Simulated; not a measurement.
# GaCuSe2 (I-42d): G0W0 on DFT+U starts, part 2 of 2

How do the start's gap and the G0W0 gap of GaCuSe2 (I-42d) follow the U on Cu d?

G0W0 on a series of starts, plane waves, PAW. Known limits of the many-body steps: not at the basis limit; mesh may overstate the screening; d shell near the gap, gap tends to lie low; no spin-orbit coupling; coarse k mesh.

So far. Step 2 (Start PBE): The gap on the mesh goes from 0.23 eV to 0.69 eV, a correction of +0.46 eV. Between the two edge states, bare exchange in place of the xc potential would open the gap by 8.64 eV, and correlation takes back 8.18 eV. Step 3 (Start PBE+U(Cu-d,2)): Against the run with 4×4×4 mesh, 726 empty bands, screening to 150 eV, PAW set soft_1 files on PBE, the gap moves by +0.22 eV, while the start moved by +0.24 eV.

In doubt: one-shot GW on d or f shells is unsure, so the values of those runs are not to be relied on.

### 4. Start PBE+U(Cu-d,3)

Level of this step: G0W0 on PBE+U, plane waves, PAW; PAW set soft_1.

input.yaml

```yaml
crystal:
  lattice:
    - [-2.80955, 2.80955, 5.513]
    - [2.80955, -2.80955, 5.513]
    - [2.80955, 2.80955, -5.513]
  atoms:
    - { symbol: Ga, position: [0.5, 0.5, 0.0] }
    - { symbol: Ga, position: [0.25, 0.75, 0.5] }
    - { symbol: Cu, position: [0.0, 0.0, 0.0] }
    - { symbol: Cu, position: [0.75, 0.25, 0.5] }
    - { symbol: Se, position: [0.375, 0.37562, 0.50062] }
    - { symbol: Se, position: [0.62438, 0.125, 0.99938] }
    - { symbol: Se, position: [0.875, 0.87438, 0.49938] }
    - { symbol: Se, position: [0.12562, 0.625, 0.00062] }
kpoints:
  mp_grid: { grid: [4, 4, 4] }
hamiltonian:
  xc: pbe
  hubbard:
    projectors: ortho-atomic
    sites: [{ species: Cu, l: d, u_eff: 3.0 }]
  pseudopotentials: { kind: paw, paw: { folder: soft_1 } }
scf:
  occupations: { method: fixed }
gw:
  n_empty_bands: 726
  ecut_chi: 150.0
  qp_bands: [v2, c2]
  qp_kpoints: band_edges
  screening: { model: contour_deformation }
```

On the command line:

```bash
$ dft run input.yaml --threads 2 --pin off --max-ram 92160MiB --backend cuda --events-out ev --progress --plain --runs-dir out --devices 1 --max-vram 13GiB
```

Numbers of over 12 decimals in the logs are rounded to 6 here.

The log of the run:

```text
GPUs: using 1 of 1 available (devices: 1).
[...]
GPU FFT provider: cuFFT
GPU libraries: cuBLAS 13.8.2, cuFFT 12.4.0, cuSOLVER 12.3.4
Crystal: 8 atoms, lattice volume = 174.069 Å³
Basis set: ecut = 420 eV, 3451 PW (Γ)
Bands: 77, of which v1, the nominal top of the filled ones, is band 64 counted from 1 (63 counted from 0)
Symmetry: 8 space group operations
[...]
k-points: 13 of 64 (time reversal used)
[...]
1    66     10.7354   -11.1357    -3.7004   -15.0095  0.7451    10.9109    10.9088  root
[...]
12    63      7.1361   -28.9629     4.3868   -24.3504  0.6959     6.9064     6.9104  root
    12    64      7.1361   -28.9629     4.3868   -24.3504  0.6959     6.9064     6.9104  root
    12    65     10.3628   -12.6921    -3.3861   -16.2827  0.7430    10.5702    10.5672  root
    12    66     10.3628   -12.6921    -3.3861   -16.2827  0.7430    10.5702    10.5672  root
[key lines of the parts left out:]
SCF converged after 11 iterations
Free energy (F): -42696.077990 eV
Fermi energy:    8.199410 eV
```

Elapsed: 98 s, on 1 × NVIDIA H100 80GB HBM3 (shared by 6 runs) with 2 threads of AMD EPYC 7R13 (Zen 3), shared host; peak memory 3.3 GiB; 2.4 min of CPU time.

This step gave:

| Quantity | Value |
| --- | --- |
| bands summed | 790 |
| RPA ε∞ on this mesh (eigenvalues) | 14.52, 14.52, 19.11 |
| plane waves in the screening matrix | 727 |
| G0W0 gap on the mesh | 1.020 eV |
| k of the valence top | 0, 0, 0 |
| k of the conduction bottom | 0, 0, 0 |
| starting gap on the mesh | 0.5750 eV |
| least direct G0W0 gap on the computed points | 1.020 eV |

Against the run with 4×4×4 mesh, 726 empty bands, screening to 150 eV, PAW set soft_1 files on PBE+U(Cu-d,2), the gap moves by +0.11 eV, while the start moved by +0.10 eV.

### 5. Start PBE+U(Cu-d,6)

Changes to input.yaml since step 4:

```diff
@@ -20,3 +20,3 @@
     projectors: ortho-atomic
-    sites: [{ species: Cu, l: d, u_eff: 3.0 }]
+    sites: [{ species: Cu, l: d, u_eff: 6.0 }]
   pseudopotentials: { kind: paw, paw: { folder: soft_1 } }
```

The log of the run:

```text
GPUs: using 1 of 1 available (devices: 1).
[...]
GPU FFT provider: cuFFT
GPU libraries: cuBLAS 13.8.2, cuFFT 12.4.0, cuSOLVER 12.3.4
Crystal: 8 atoms, lattice volume = 174.069 Å³
Basis set: ecut = 420 eV, 3451 PW (Γ)
Bands: 77, of which v1, the nominal top of the filled ones, is band 64 counted from 1 (63 counted from 0)
Symmetry: 8 space group operations
[...]
k-points: 13 of 64 (time reversal used)
[...]
1    66     10.7118   -10.7139    -3.7740   -14.7065  0.7636    10.9324    10.9304  root
[...]
12    63      6.8328   -24.0503     3.1837   -20.5486  0.7311     6.5099     6.5149  root
    12    64      6.8328   -24.0503     3.1837   -20.5486  0.7311     6.5099     6.5149  root
    12    65     10.3222   -12.0407    -3.5164   -15.8127  0.7622    10.5806    10.5779  root
    12    66     10.3222   -12.0407    -3.5164   -15.8127  0.7622    10.5806    10.5779  root
[key lines of the parts left out:]
SCF converged after 12 iterations
Free energy (F): -42695.756787 eV
Fermi energy:    7.964343 eV
```

Elapsed: 2.3 min, on 1 × NVIDIA H100 80GB HBM3 (shared by 6 runs) with 2 threads; peak memory 3.3 GiB; 3.2 min of CPU time.

This step gave:

```
bands summed                                 : 790
RPA ε∞ on this mesh (eigenvalues)            : 10.72, 10.72, 12.24
plane waves in the screening matrix          : 727
G0W0 gap on the mesh                         : 1.320 eV
k of the valence top                         : 0, 0, 0
k of the conduction bottom                   : 0, 0, 0
starting gap on the mesh                     : 0.8140 eV
least direct G0W0 gap on the computed points : 1.320 eV
```

Against the run with 4×4×4 mesh, 726 empty bands, screening to 150 eV, PAW set soft_1 files on PBE+U(Cu-d,3), the gap moves by +0.30 eV, while the start moved by +0.24 eV.

### 6. The series

All with 4×4×4 mesh, 726 empty bands, screening to 150 eV, PAW set soft_1 files. Times are wall times on 1 × NVIDIA H100 80GB HBM3 (shared by 6 runs) with 2 threads of AMD EPYC 7R13 (Zen 3), shared host, good to a factor of about two.

| U on Cu d (eV) | starting gap (eV) | G0W0 gap (eV) | shift (eV) | mean RPA ε∞ | time |
| --- | --- | --- | --- | --- | --- |
| 0 | 0.23 | 0.69 | +0.46 | 75.82 | 1.8 min |
| 2 | 0.47 | 0.91 | +0.44 | 20.79 | 1.7 min |
| 3 | 0.58 | 1.02 | +0.45 | 16.05 | 98 s |
| 6 | 0.81 | 1.32 | +0.51 | 11.22 | 2.3 min |

### 7. Results

* PBE: start 0.23 eV, G0W0 0.69 eV
* PBE+U(Cu-d,2): start 0.47 eV, G0W0 0.91 eV
* PBE+U(Cu-d,3): start 0.58 eV, G0W0 1.02 eV
* PBE+U(Cu-d,6): start 0.81 eV, G0W0 1.32 eV
* known limits: not at the basis limit; mesh may overstate the screening; d shell near the gap, gap tends to lie low; no spin-orbit coupling; coarse k mesh

In words: From 0 to 6 eV the starting gap changes by +0.58 eV and the G0W0 gap by +0.63 eV, while the mean ε∞ goes from 75.82 to 11.22. The correction stays positive over the whole series, so no start here reproduces itself. Against experiment, by G0W0@PBE: the gap of 0.69 eV lies −1.03 eV from the measured 1.72 eV (transport, 2018); the gap of 0.69 eV lies −1.01 eV from the measured 1.7 eV (transport, 2018). The fundamental gap at the top of the series is 1.32 eV. These are gaps on a coarse mesh. The calculation has static nuclei and no excitons; a measured gap holds zero-point and thermal motion, which mostly lowers it. Bands and cutoff are finite, so the gap is not at the basis limit. The miss can reach some tenths of an eV and take either sign; the mesh is an error of its own. The 4×4×4 mesh is coarse for this cell (its supercell is 27 Å along the shortest edge). The RPA ε∞ on it, from the PBE start, is 45.69 and 136.09; such meshes misread the long-range screening, most where the gap is narrow. For the PBE start: The RPA ε∞ on this mesh reaches over 25; with a narrow direct gap a coarse mesh can overstate it, and the correction is then too small. A d shell, filled or nearly so, lies near the gap. One-shot GW converges very slowly in bands there, not always from below, and on a semilocal start the gap tends to come out low; starts rich in exact exchange can overshoot instead. The many-body steps are scalar-relativistic: spin-orbit coupling is not in them.

[Paths, hosts, dates, memory and timing lines, banners, echoed tables and standing remarks are left out of the program output.]

[Logs are printed without paths, hosts, clocks, repeated set-up lines and the standing remarks that a program may print on its own settings, such as how far it seeks lower states.]

[Runs of the session that timed out or met a known fault of the program may be left out.]

[Cells called generated may have been cut or substituted from an entry of the Crystallography Open Database or the Materials Project.]

[Hosts, paths, dates, database ids (printed as entryN), source tags and the programs' standing remarks are cut or masked in the printed files.]
